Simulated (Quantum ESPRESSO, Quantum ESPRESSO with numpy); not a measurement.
## K2Se: electron mobility, acoustic against temperature, fitted and tested on a withheld row

System: K2Se, 2 K and 1 Se in the cell, space group Fm-3m. Cell as run: a = 5.237, b = 5.237, c = 5.237 Å, angles 60.0, 60.0, 60.0°, 3 atoms. From the study “What limits the mobility in K2Se”.

Method: DFT LDA, scalar-relativistic, plane waves, GBRV ultrasoft pseudopotentials (Quantum ESPRESSO 7.5). Settings shared by all rows: cutoff 40 Ry, fixed occupations. The continuum model cannot tell whether a carrier traps itself on a few atoms, as holes do in many halides and oxides. Two models stand side by side: the polaron model dresses the carrier and counts polar modes alone, while the relaxation-time model keeps the bare mass and adds acoustic and impurity scattering, so their mobilities need not agree. Hellwarth's formula also reads low where kT is well under the phonon energy, by about 3kT/2ħω. These are closed-form models on parabolic, isotropic bands, good for trends.

Models at n = N_ionised = 1e16 cm^-3; no intervalley or optical deformation scattering.

Computed values, one withheld:

```csv
temperature (K),"electron mobility, acoustic (cm²/Vs)"
100,614000
150,335000
200,217000
300,118000
400,76900
500,?
700,33200
```

**Question.** What electron mobility, acoustic should the row at temperature = 500 K hold? Fit a suitable law to the other rows.

**Law.** Phonon-limited mobilities often follow a power of the temperature over a limited range, a straight line of ln μ against ln T. Only rows from 200 K up are used. In symbols, ln μ = c0 + c1 ln T, with electron mobility, acoustic in cm²/Vs.

**Fit.** Least squares on 4 rows: the means are 5.88617 for ln T and 11.4067 for ln μ; the sums about the means are Sxx = 0.832076 and Sxy = -1.24647. So c1 = Sxy/Sxx = -1.498 and c0 = 11.4067 − c1 × 5.88617 = 20.224.

```csv
temperature (K),ln T,ln μ,computed,fit,computed − fit
200,5.2983,12.2877,217000,216890.2,109.8
300,5.7038,11.6784,118000,118149.7,-149.7
400,5.9915,11.2503,76900,76782.6,117.4
700,6.5511,10.4103,33200,33204.9,-4.9
```

The exponent is c1 = -1.5, so μ goes as T^-1.5 over this range. This recovers the T^(−3/2) law that the deformation-potential formula has built in.

**Prediction.** At temperature = 500 K, ln T = 6.2146, the fit gives ln μ = 10.9145, so the law predicts 54969.2 cm²/Vs. The computed value is 55000 cm²/Vs, 30.8 above the prediction (0.1 % of it). The row lies between fitted rows, so this is an interpolation.

Wall times in the study that this comes from, which may hold more runs than are used here (LDA, K2Se, 3 atoms, cutoff 40 Ry), on shared hosts:

| program | run | k-mesh | dense mesh | hardware | runs | wall time |
| --- | --- | --- | --- | --- | --- | --- |
| Quantum ESPRESSO's pw.x | SCF | 4×4×4 | – | 4 MPI ranks of Arm Neoverse V2 | 5 | 4.8 to 13 s each |
| Quantum ESPRESSO's pw.x | cell relaxation | 6×6×6 | – | 4 MPI ranks of Arm Neoverse V2 | 1 | 82 s |
| Quantum ESPRESSO's pw.x | SCF | 6×6×6 | – | 4 MPI ranks of Arm Neoverse V2 | 1 | 13 s |
| Quantum ESPRESSO's pw.x | states at fixed density | 14×14×14 | 14×14×14 | 4 MPI ranks of Arm Neoverse V2 | 1 | 59 s |
| Quantum ESPRESSO's pw.x | bands at fixed density | – | – | 4 MPI ranks of Arm Neoverse V2 | 8 | 3 to 55 s each |
| Quantum ESPRESSO's pw.x | relaxation of atoms | 4×4×4 | – | 4 MPI ranks of Arm Neoverse V2 | 2 | 39 to 45 s each |
| Quantum ESPRESSO's ph.x | phonons by linear response | 6×6×6 | – | 4 MPI ranks of Arm Neoverse V2 | 1 | 3 min |
| Quantum ESPRESSO's dynmat.x | zone-centre modes, IR and Raman | 6×6×6 | – | 1 thread of Arm Neoverse V2 | 2 | 0.47 s each |

Each time is that of one step. Some steps read the files of earlier runs, which need not all be listed here.

[Launcher and loader lines and one remark on files are left out of these logs.]

[Logs are printed without paths, hosts, clocks, repeated set-up lines and the standing remarks that a program may print on its own settings, such as how far it seeks lower states.]

[Hosts, paths, dates, database ids (printed as entryN), source tags and the programs' standing remarks are cut or masked in the printed files.]
